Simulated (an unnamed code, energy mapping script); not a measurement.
# EuZn2As2: J from the energies of magnetic orders

How strongly do the moments of EuZn2As2 couple under PBEsol+U with a computed U? The plan is to run several orders and fit a Heisenberg model.

Calculated with the unnamed code; PBEsol with U on Eu f by linear response, ortho-atomic projectors; plane waves, U on orthogonalised atomic orbitals unless named otherwise, collinear spin, no spin–orbit coupling.

### 1. The starting structure

It takes space group P-3m1 (No. 164, trigonal). The conventional cell has a = 4.207 Å, b = 4.207 Å, c = 7.088 Å, α = 90.00°, β = 90.00°, γ = 120.00°. Nearest to Eu lie 6 As at 3.08 Å. Nearest to Zn lie 4 As at 2.53 to 2.59 Å. As has 4 Zn at 2.53 to 2.59 Å and 3 Eu at 3.08 Å nearest. Farther neighbours are not listed.

The cell comes from a database of computed structures, and need not be the one that the compound takes in experiment.

With a computed U no number in the result is fitted to experiment, though U carries the errors of its own one-shot run.

### 2. U by linear response

A small shift of the shell's potential moves charge, once with all else frozen (χ₀) and once with the crystal screening it (χ); U is the difference of their inverses, taken as matrices. The response is summed over a mesh of wavevectors, so that a shifted site feels less of its own images.

Input file input.yaml:

```yaml
crystal:
  lattice:
    - [-4.207007071, 0.0, 0.0]
    - [0.0, 0.0, -7.087597453]
    - [1.0e-09, -7.286749994, 0.0]
  atoms:
    - { symbol: Eu, position: [0.5, 0.0, 0.5], spin: 7.0 }
    - { symbol: Eu, position: [0.0, 0.0, 0.0], spin: -7.0 }
    - { symbol: Zn, position: [0.0, 0.63249327, 0.333333334] }
    - { symbol: Zn, position: [0.499999999, 0.63249327, 0.833333334] }
    - { symbol: Zn, position: [0.500000001, 0.36750673, 0.166666666] }
    - { symbol: Zn, position: [0.0, 0.36750673, 0.666666666] }
    - { symbol: As, position: [0.0, 0.26694687, 0.333333334] }
    - { symbol: As, position: [0.499999999, 0.26694687, 0.833333334] }
    - { symbol: As, position: [0.500000001, 0.73305313, 0.166666666] }
    - { symbol: As, position: [0.0, 0.73305313, 0.666666666] }
magnetization:
  spin_polarized: true
kpoints:
  mp_grid: { grid: [8, 4, 4] }
hamiltonian:
  xc: pbesol
  hubbard:
    sites: [{ species: Eu, l: f, u_eff: linear-response }]
    projectors: ortho-atomic
    lr: { qmesh: [2, 1, 1], qmesh_shift: [0.5, 0.5, 0.5] }
scf:
  occupations: { method: fermi_dirac, width: 0.1 }
output:
  eigenvalues: true
```

Run with:

```
$ dft run input.yaml --threads 8 --pin off --max-ram 61440MiB --backend cuda --events-out ev --progress --plain --runs-dir out --max-vram 78GiB
```

Numbers of over 12 decimals in the logs are rounded to 6 here.

What it wrote:

```text
Engine: dft, aarch64-unknown-linux-gnu
Pseudopotentials: kind: paw
Pseudopotential: Eu, paw, valence charge 17, recommended cutoff 420 eV (normal), Eu.paw
Pseudopotential: Zn, paw, valence charge 12, recommended cutoff 420 eV (normal), Zn.paw
Pseudopotential: As, paw, valence charge 15, recommended cutoff 420 eV (normal), As.paw
Functional definition: PBEsol
  exchange = pbesol_x
  correlation = pbesol_c
davidson cushion auto → off  (block headroom 23 ≥ Hubbard manifold empty extent 8; pin scf.eigensolver.cushion to override)
LR-U cycle 1: input U_eff = [0.000, 0.000] eV
[...]
Crystal: 10 atoms, lattice volume = 217.273 Å³
Basis set: ecut = 420 eV, 4205 PW (Γ)
Bands: 94, of which v1, the nominal top of the filled ones, is band 71 counted from 1 (70 counted from 0)
Symmetry: 4 space group operations
Space group: P2/m (ITA 10), of the structure as read, at distance tolerance 6.0e-5 Å
Magnetic group: BNS 10.49 (UNI 56), of the structure as read, at distance tolerance 6.0e-5 Å
k-points: 50 of 128
Non-local potential: Eu, projectors of the file, l = 0: 3, l = 1: 2, l = 2: 2, l = 3: 3
Non-local potential: Zn, projectors of the file, l = 0: 2, l = 1: 2, l = 2: 3, l = 3: 1
Non-local potential: As, projectors of the file, l = 0: 2, l = 1: 2, l = 2: 3, l = 3: 1
PAW form: soft (Blöchl's): semilocal exchange-correlation on the pseudo side does not see the compensation charge
PAW frozen core: Eu, regenerated for the run's functional, and the local potential with it (the file was generated under x = pbe(κ = 0.804, μ = 0.219515), c = pbe(β = 0.066725))
PAW frozen core: Zn, regenerated for the run's functional, and the local potential with it (the file was generated under x = pbe(κ = 0.804, μ = 0.219515), c = pbe(β = 0.066725))
PAW frozen core: As, regenerated for the run's functional, and the local potential with it (the file was generated under x = pbe(κ = 0.804, μ = 0.219515), c = pbe(β = 0.066725))
PAW one-centre angular grid: Eu, 590 points (default); XC on 64 Gauss nodes
PAW one-centre angular grid: Zn, 590 points (default); XC on 64 Gauss nodes
PAW one-centre angular grid: As, 590 points (default); XC on 64 Gauss nodes
Initial density: superposition of atomic densities (chi_scale 0.1, normalization cell)
Starting moments: Σ|m| = 14 μB on 2 of 10 sites
Starting magnetic order: antiferromagnet; a translation exchanges its spin sublattices: spin-degenerate at every k-point
Initial wavefunctions: pseudopotential atomic-orbital guess
[...]
Functional: x = pbesol(κ = 0.804, μ = 0.123457), c = pbesol(β = 0.046)
the translation (0.5, 0, 0.5) carries every atom to within crystal.symmetry.tolerance of an atom of its element with the starting moment reversed, but both spin channels are solved: the dense algebra is the device's
iter 1 solved again at ethr=1.31e-2 eV; its pass at ethr=1.00e-1 eV (dr2=1.86e1 eV) is discarded
SCF iter   1: F=—  HF=-49710.239945 eV  |F-HF|=—  |Δ(HF+E_count)|=         —  Δρ=1.74e-1 (↑1.74e-1 ↓1.74e-1)  dr2=1.85e1  dr2_m=5.77e1  M=-0.000 μB ∫|m|=14.727 μB  β_m=1.00  ethr=1.31e-2  ⟨swp⟩=3.9  Hψ=43484  notcnv=0
preconditioner: auto → Resta (q_TF=auto, 2.542 Å⁻¹)  ε∞=8.5  [insulator: Δε(μ)=0.371 eV  Ē_g=9.084 eV  σ=0.100 eV  W_gap=0.71  n_scr=66 (ndim 8)  ℏωp=24.9 eV  f_vac=0.010  D(μ)=0.22/eV (n_scr^D=0)  ε∞_Penn≈8.5]
spin=Collinear: Resta preconditioning applied to the charge; magnetization (m = ρ↑ − ρ↓) channel mixes plain (no charge-response kernel on spin).
SCF iter   2: F=—  HF=-49697.478713 eV  |F-HF|=—  |Δ(HF+E_count)|=    1.28e1  Δρ=2.57e-2 (↑2.57e-2 ↓2.57e-2)  dr2=4.41e0  dr2_m=8.87e-1  M=-0.000 μB ∫|m|=14.306 μB  β_m=1.00  ethr=1.30e-2  ⟨swp⟩=4.7  Hψ=22915  notcnv=0  defer=15
preconditioner: auto → Kerker (q_TF=auto, 2.542 Å⁻¹)  [metal: Δε(μ)=0.214 eV  Ē_g=9.907 eV  σ=0.100 eV  W_gap=0.47  n_scr=66 (ndim 8)  ℏωp=24.9 eV  f_vac=0.010  D(μ)=0.87/eV (n_scr^D=0)]
spin=Collinear: Kerker preconditioning applied to the charge; magnetization (m = ρ↑ − ρ↓) channel mixes plain (no charge-response kernel on spin).
[...]
SCF 1 converged in 30 iterations: F = -49711.357929 eV  dr2 = 3.95e-12
[...]
SCF 2 converged in 14 iterations: F = -49710.588424 eV  dr2 = 2.12e-8
SCF converged after 14 iterations
[...]
Free energy (F): -49710.588424 eV
Harris-Foulkes:  -49710.588424 eV  (|F-HF|=1.58e-8)
Internal energy: -49710.576556 eV  (E = F + TS)
E sigma→0 (E₀):  -49710.582490 eV
Entropy (-TS):   -0.011868 eV (-1.187 meV/atom)
Fermi energy:    10.482828 eV
--- Per-component energies (eV) ---
  E_band       = -785.638667
  E_kinetic    = 1641.782696
  E_local      = -17583.919184  (includes V_loc(G=0)·N_el)
  E_nonlocal   = 753.392904
  E_hartree    = 8251.574692
  E_xc         = -1209.968027
  E_vxc        = -932.869931  (∫ρ·V_xc dr)
  E_hubbard    = 0.377959  (on-site DFT+U / exact-exchange correction)
  E_vhub       = -50.330469  (the Hubbard potential's part of the band-sum identity)
  E_paw        = -26917.350928  (= ΣΔE_a)
  E_vpaw       = -1116.850394  (= ΣTr[D̂ρ^β])
  E_aug_tail   = -0.001279  (compensation charges beyond the density's cutoff)
  E_ewald      = -14654.694186
  E_core_change = 8.228797  (= ΣΔE_core)
  E_smearing   = -0.011868  (= −TS)
  E_closure    = 0.000000  (closes the sum)
  Σ components = -49710.588424   (vs F -49710.588424, Δ=0.00e0)
--- Band table (eV; the first three rows and the last of 100) ---
  k-point 0 ↑: bands = ["-29.8033", "-26.6907", "-24.7803", "-24.7801", "-24.7799", "-24.7798", "-24.7792", "-24.7789", "-24.7787", "-24.7785", "-24.7648", "-24.7648", "-24.7647", "-24.7647", "-24.7646", "-24.7645", "-24.7639", "-24.7637", "-24.7636", "-24.7636", "-24.7635", "-24.7635", "-8.8150", "-8.7820", "-8.6808", "-6.5606", "-6.4940", "-6.3581", "-1.7319", "-0.5409", "-0.4602", "-0.4590", "2.8401", "2.8401", "2 [...]
  k-point 1 ↑: bands = ["-29.8033", "-26.6907", "-24.7802", "-24.7801", "-24.7798", "-24.7798", "-24.7792", "-24.7789", "-24.7787", "-24.7785", "-24.7648", "-24.7648", "-24.7647", "-24.7647", "-24.7647", "-24.7644", "-24.7640", "-24.7637", "-24.7636", "-24.7636", "-24.7635", "-24.7635", "-8.8145", "-8.7792", "-8.6807", "-6.5617", "-6.5018", "-6.3583", "-1.5996", "-0.8203", "-0.4500", "-0.3756", "2.8349", "2.8560", "2 [...]
  k-point 2 ↑: bands = ["-29.8033", "-26.6907", "-24.7802", "-24.7801", "-24.7798", "-24.7798", "-24.7792", "-24.7789", "-24.7787", "-24.7786", "-24.7648", "-24.7648", "-24.7647", "-24.7647", "-24.7647", "-24.7644", "-24.7641", "-24.7638", "-24.7636", "-24.7636", "-24.7635", "-24.7635", "-8.8140", "-8.7764", "-8.6806", "-6.5627", "-6.5096", "-6.3586", "-1.2590", "-1.2401", "-0.4298", "-0.3679", "2.8488", "2.8507", "2 [...]
  k-point 49 ↓: bands = ["-29.7988", "-26.6846", "-24.7802", "-24.7799", "-24.7797", "-24.7793", "-24.7788", "-24.7786", "-24.7786", "-24.7785", "-24.7650", "-24.7647", "-24.7647", "-24.7644", "-24.7644", "-24.7644", "-24.7639", "-24.7638", "-24.7637", "-24.7635", "-24.7634", "-24.7631", "-8.8519", "-8.7782", "-8.7554", "-6.6024", "-6.4981", "-6.4596", "-0.7458", "-0.7445", "-0.2378", "-0.2156", "2.8926", "2.9009", " [...]
Occupation matrices written to <dir>
```

The job ended after 29 s (1 × NVIDIA GB200 with 8 threads of Arm Neoverse V2, shared host; peak memory 7.8 GiB; 2.8 min of CPU time).

The response of each shell:

| site | electrons | χ₀ (1/eV) | χ (1/eV) | U (eV) |
| --- | --- | --- | --- | --- |
| Eu1 | 6.821 | -1.006 | -0.1201 | 7.33 |
| Eu2 | 6.821 | -1.006 | -0.1201 | 7.33 |

For Eu1 the on-site elements alone give 1/χ₀ − 1/χ = 7.33 eV, the inverses of the full matrices 7.33 eV, and the program reports 7.33 eV. The state, moments and gap printed next belong to the closing SCF at this U.

The mean over each element's sites is typed into the runs below, where the first set of runs used U = 6 eV on Eu f, ortho-atomic projectors.

### 3. Run 1 (parallel; cell A, 10 atoms)

The parallel order is the zero of energy for this cell and mesh.

Input file input.yaml:

```yaml
crystal:
  lattice:
    - [-4.207007071, 0.0, 0.0]
    - [0.0, 0.0, -7.087597453]
    - [1.0e-09, -7.286749994, 0.0]
  atoms:
    - { symbol: Eu, position: [0.5, 0.0, 0.5], spin: 7.0 }
    - { symbol: Eu, position: [0.0, 0.0, 0.0], spin: 7.0 }
    - { symbol: Zn, position: [0.0, 0.63249327, 0.333333334] }
    - { symbol: Zn, position: [0.499999999, 0.63249327, 0.833333334] }
    - { symbol: Zn, position: [0.500000001, 0.36750673, 0.166666666] }
    - { symbol: Zn, position: [0.0, 0.36750673, 0.666666666] }
    - { symbol: As, position: [0.0, 0.26694687, 0.333333334] }
    - { symbol: As, position: [0.499999999, 0.26694687, 0.833333334] }
    - { symbol: As, position: [0.500000001, 0.73305313, 0.166666666] }
    - { symbol: As, position: [0.0, 0.73305313, 0.666666666] }
magnetization:
  spin_polarized: true
kpoints:
  mp_grid: { grid: [10, 6, 6] }
hamiltonian:
  xc: pbesol
  hubbard:
    sites:
      - { species: Eu, l: f, u_eff: 7.33 }
      - { site: 0, l: f, u_eff: 7.33, starting_ns: [{ spin: up, occupation_matrix: eu1_major }, { spin: down, occupation_matrix: eu1_minor }] }
      - { site: 1, l: f, u_eff: 7.33, starting_ns: [{ spin: up, occupation_matrix: eu1_major }, { spin: down, occupation_matrix: eu1_minor }] }
    projectors: ortho-atomic
    occupation_matrices:
      eu1_major:
        matrix:
          - [0.995, 0.0, 0.0, 0.0, 0.0, 0.0, 0.001]
          - [0.0, 0.993, 0.0, 0.0, -0.002, 0.0, 0.0]
          - [0.0, 0.0, 0.993, -0.002, 0.0, 0.0, 0.0]
          - [0.0, 0.0, -0.002, 0.993, 0.0, 0.0, 0.0]
          - [0.0, -0.002, 0.0, 0.0, 0.993, 0.0, 0.0]
          - [0.0, 0.0, 0.0, 0.0, 0.0, 0.995, 0.0]
          - [0.001, 0.0, 0.0, 0.0, 0.0, 0.0, 0.993]
      eu1_minor:
        matrix:
          - [0.002, 0.0, 0.0, 0.0, 0.0, 0.0, -0.001]
          - [0.0, 0.001, 0.0, 0.0, 0.0, 0.0, 0.0]
          - [0.0, 0.0, 0.001, 0.0, 0.0, 0.0, 0.0]
          - [0.0, 0.0, 0.0, 0.002, 0.0, 0.0, 0.0]
          - [0.0, 0.0, 0.0, 0.0, 0.002, 0.0, 0.0]
          - [0.0, 0.0, 0.0, 0.0, 0.0, 0.001, 0.0]
          - [-0.001, 0.0, 0.0, 0.0, 0.0, 0.0, 0.002]
scf:
  occupations: { method: fermi_dirac, width: 0.1 }
output:
  eigenvalues: true
```

What it wrote:

```text
[...]
Crystal: 10 atoms, lattice volume = 217.273 Å³
Basis set: ecut = 420 eV, 4205 PW (Γ)
Bands: 94, of which v1, the nominal top of the filled ones, is band 71 counted from 1 (70 counted from 0)
Symmetry: 8 space group operations
[...]
k-points: 120 of 360
[...]
Starting moments: Σ|m| = 14 μB on 2 of 10 sites
[...]
SCF iter   1: F=—  HF=-49709.861267 eV  |F-HF|=—  |Δ(HF+E_count)|=         —  Δρ=2.00e-1 (↑2.00e-1 ↓1.50e-1)  dr2=1.71e1  dr2_m=5.98e1  M=14.046 μB ∫|m|=15.237 μB  β_m=1.00  ethr=3.10e-3  ⟨swp⟩=6.0  Hψ=89294  notcnv=0
[...]
SCF iter   2: F=—  HF=-49696.650101 eV  |F-HF|=—  |Δ(HF+E_count)|=    1.32e1  Δρ=3.96e-2 (↑3.96e-2 ↓1.82e-2)  dr2=7.11e0  dr2_m=1.18e0  M=14.003 μB ∫|m|=14.728 μB  β_m=1.00  ethr=3.10e-3  ⟨swp⟩=3.0  Hψ=57702  notcnv=0  defer=1980
[...]
SCF iter  11: F=—  HF=-49710.569952 eV  |F-HF|=—  |Δ(HF+E_count)|=   2.71e-2  Δρ=2.42e-4 (↑2.42e-4 ↓1.46e-4)  dr2=8.01e-5  dr2_m=5.56e-5  M=13.993 μB ∫|m|=14.379 μB  β_m=0.30  ethr=5.36e-7  ⟨swp⟩=2.2  Hψ=37645  notcnv=0  defer=2028
[...]
spin-set hold released at iteration 11 (settled: charge residual and site-moment steps within their bounds): the magnetisation degrees of freedom join the quasi-Newton model from the next iteration; the mixer history was flushed
SCF iter  12: F=—  HF=-49710.584003 eV  |F-HF|=—  |Δ(HF+E_count)|=   1.41e-2  Δρ=1.79e-4 (↑1.53e-4 ↓1.79e-4)  dr2=3.73e-5  dr2_m=4.42e-5  M=13.993 μB ∫|m|=14.379 μB  β_m=0.65  ethr=5.64e-8  ⟨swp⟩=2.5  Hψ=42623  notcnv=0  defer=2034
SCF iter  13: F=—  HF=-49710.598556 eV  |F-HF|=—  |Δ(HF+E_count)|=   1.46e-2  Δρ=4.53e-4 (↑4.53e-4 ↓9.42e-5)  dr2=2.44e-4  dr2_m=1.44e-4  M=13.993 μB ∫|m|=14.375 μB  β_m=0.54  ethr=2.63e-8  ⟨swp⟩=3.1  Hψ=54703  notcnv=0  defer=2034
[...]
SCF 1 converged in 20 iterations: F = -49710.598425 eV  dr2 = 7.29e-9
[...]
SCF converged after 20 iterations
[...]
E_paw        = -26917.233788  (= ΣΔE_a)
  E_vpaw       = -1116.700099  (= ΣTr[D̂ρ^β])
  E_aug_tail   = -0.001279  (compensation charges beyond the density's cutoff)
  E_ewald      = -14654.694186
  E_core_change = 8.228797  (= ΣΔE_core)
  E_smearing   = -0.009620  (= −TS)
  E_closure    = -0.000000  (closes the sum)
  Σ components = -49710.598425   (vs F -49710.598425, Δ=0.00e0)
--- Specified on-site occupations, and those of the state reported ---
  electrons in the specified blocks: 13.9320 specified, 13.9350 found
  site 0 (l=f) ↓: largest change of an orbital's occupation 0.0009; electrons 0.0110 specified, 0.0104 found; spectral distance 0.0011
[...]
site 0 (l=f) ↑: largest change of an orbital's occupation 0.0004; electrons 6.9550 specified, 6.9571 found; spectral distance 0.0009
[...]
--- Band table (eV; the first three rows and the last of 240) ---
[...]
Occupation matrices written to <dir>
```

Run time: 6.6 s. Hardware: 1 × NVIDIA GB200 with 8 threads; peak memory 2.1 GiB.

Spin moment in the sphere by atom:

| atom | spin moment in the sphere (μB) |
| --- | --- |
| Eu1 | 6.90 |
| Eu2 | 6.90 |
| Zn3 | -0.01 |
| Zn4 | -0.01 |
| Zn5 | -0.01 |
| Zn6 | -0.01 |
| As7 | -0.03 |
| As8 | -0.03 |
| As9 | -0.03 |
| As10 | -0.03 |

The run ends ferromagnetic.

### 4. Compensated +− start in cell A (10 atoms)

This order reverses 4 of the 6 neighbours at 4.21 Å, 0 of the 2 neighbours at 7.09 Å and 4 of the 6 neighbours at 7.29 Å, counted for an average magnetic atom.

Changes to input.yaml since step 3:

```diff
@@ -7,3 +7,3 @@
     - { symbol: Eu, position: [0.5, 0.0, 0.5], spin: 7.0 }
-    - { symbol: Eu, position: [0.0, 0.0, 0.0], spin: 7.0 }
+    - { symbol: Eu, position: [0.0, 0.0, 0.0], spin: -7.0 }
     - { symbol: Zn, position: [0.0, 0.63249327, 0.333333334] }
@@ -26,3 +26,3 @@
       - { site: 0, l: f, u_eff: 7.33, starting_ns: [{ spin: up, occupation_matrix: eu1_major }, { spin: down, occupation_matrix: eu1_minor }] }
-      - { site: 1, l: f, u_eff: 7.33, starting_ns: [{ spin: up, occupation_matrix: eu1_major }, { spin: down, occupation_matrix: eu1_minor }] }
+      - { site: 1, l: f, u_eff: 7.33, starting_ns: [{ spin: up, occupation_matrix: eu1_minor }, { spin: down, occupation_matrix: eu1_major }] }
     projectors: ortho-atomic
```

What it wrote:

```text
[...]
Crystal: 10 atoms, lattice volume = 217.273 Å³
Basis set: ecut = 420 eV, 4205 PW (Γ)
Bands: 94, of which v1, the nominal top of the filled ones, is band 71 counted from 1 (70 counted from 0)
Symmetry: 4 space group operations
[...]
k-points: 120 of 360
[...]
Starting moments: Σ|m| = 14 μB on 2 of 10 sites
[...]
SCF iter   1: F=—  HF=-49710.000720 eV  |F-HF|=—  |Δ(HF+E_count)|=         —  Δρ=1.77e-1 (↑1.77e-1 ↓1.77e-1)  dr2=1.72e1  dr2_m=5.99e1  M=-0.000 μB ∫|m|=14.935 μB  β_m=1.00  ethr=3.10e-3  ⟨swp⟩=5.4  Hψ=89641  notcnv=0  defer=227
[...]
SCF iter   2: F=—  HF=-49696.008290 eV  |F-HF|=—  |Δ(HF+E_count)|=    1.40e1  Δρ=2.89e-2 (↑2.89e-2 ↓2.89e-2)  dr2=4.68e0  dr2_m=1.08e0  M=0.000 μB ∫|m|=14.530 μB  β_m=1.00  ethr=3.10e-3  ⟨swp⟩=3.1  Hψ=67709  notcnv=0  defer=1680
[...]
SCF iter   5: F=—  HF=-49707.913563 eV  |F-HF|=—  |Δ(HF+E_count)|=    4.59e0  Δρ=3.20e-3 (↑3.19e-3 ↓3.20e-3)  dr2=4.78e-2  dr2_m=1.16e-2  M=0.000 μB ∫|m|=14.303 μB  β_m=0.30  ethr=6.04e-5  ⟨swp⟩=3.0  Hψ=49009  notcnv=0  defer=1620
[...]
spin-set hold released at iteration 5 (site moments contracting): the magnetisation degrees of freedom join the quasi-Newton model from the next iteration; the mixer history was flushed
SCF iter   6: F=—  HF=-49709.279910 eV  |F-HF|=—  |Δ(HF+E_count)|=    1.37e0  Δρ=3.36e-3 (↑3.36e-3 ↓3.36e-3)  dr2=2.37e-2  dr2_m=1.83e-2  M=-0.000 μB ∫|m|=14.288 μB  β_m=0.61  ethr=3.36e-5  ⟨swp⟩=2.2  Hψ=43732  notcnv=0  defer=1620
[...]
SCF 1 converged in 14 iterations: F = -49710.592509 eV  dr2 = 1.95e-8
[...]
SCF converged after 14 iterations
[...]
E_paw        = -26917.372882  (= ΣΔE_a)
  E_vpaw       = -1116.884535  (= ΣTr[D̂ρ^β])
  E_aug_tail   = -0.001279  (compensation charges beyond the density's cutoff)
  E_ewald      = -14654.694186
  E_core_change = 8.228797  (= ΣΔE_core)
  E_smearing   = -0.008812  (= −TS)
  E_closure    = 0.000000  (closes the sum)
  Σ components = -49710.592509   (vs F -49710.592509, Δ=0.00e0)
--- Specified on-site occupations, and those of the state reported ---
  electrons in the specified blocks: 13.9320 specified, 13.9374 found
[...]
--- Band table (eV; the first three rows and the last of 240) ---
[...]
Occupation matrices written to <dir>
```

The job ended after 5.2 s (1 × NVIDIA GB200 with 8 threads; peak memory 2.1 GiB).

Spin moment in the sphere by atom:

| atom | spin moment in the sphere (μB) |
| --- | --- |
| Eu1 | 6.90 |
| Eu2 | -6.90 |
| Zn3 | 0.00 |
| Zn4 | 0.00 |
| Zn5 | 0.00 |
| Zn6 | 0.00 |
| As7 | 0.00 |
| As8 | 0.00 |
| As9 | 0.00 |
| As10 | 0.00 |

The run ends antiferromagnetic, 2.76 meV a magnetic atom above the parallel order of its cell (energies taken at zero occupation width, not the printed F).

(Part 1 of 3 ends here.)

[Logs and program files are shortened in this print: banners, set-up blocks, solver, clock and traceback lines can be left out without a mark of their own.]

[Logs are printed without paths, hosts, clocks, repeated set-up lines and the standing remarks that a program may print on its own settings, such as how far it seeks lower states.]

[Hosts, paths, dates, database ids (printed as entryN), source tags and the programs' standing remarks are cut or masked in the printed files.]

[Where a cell is said to come from a database of computed structures, the database is the Materials Project.]
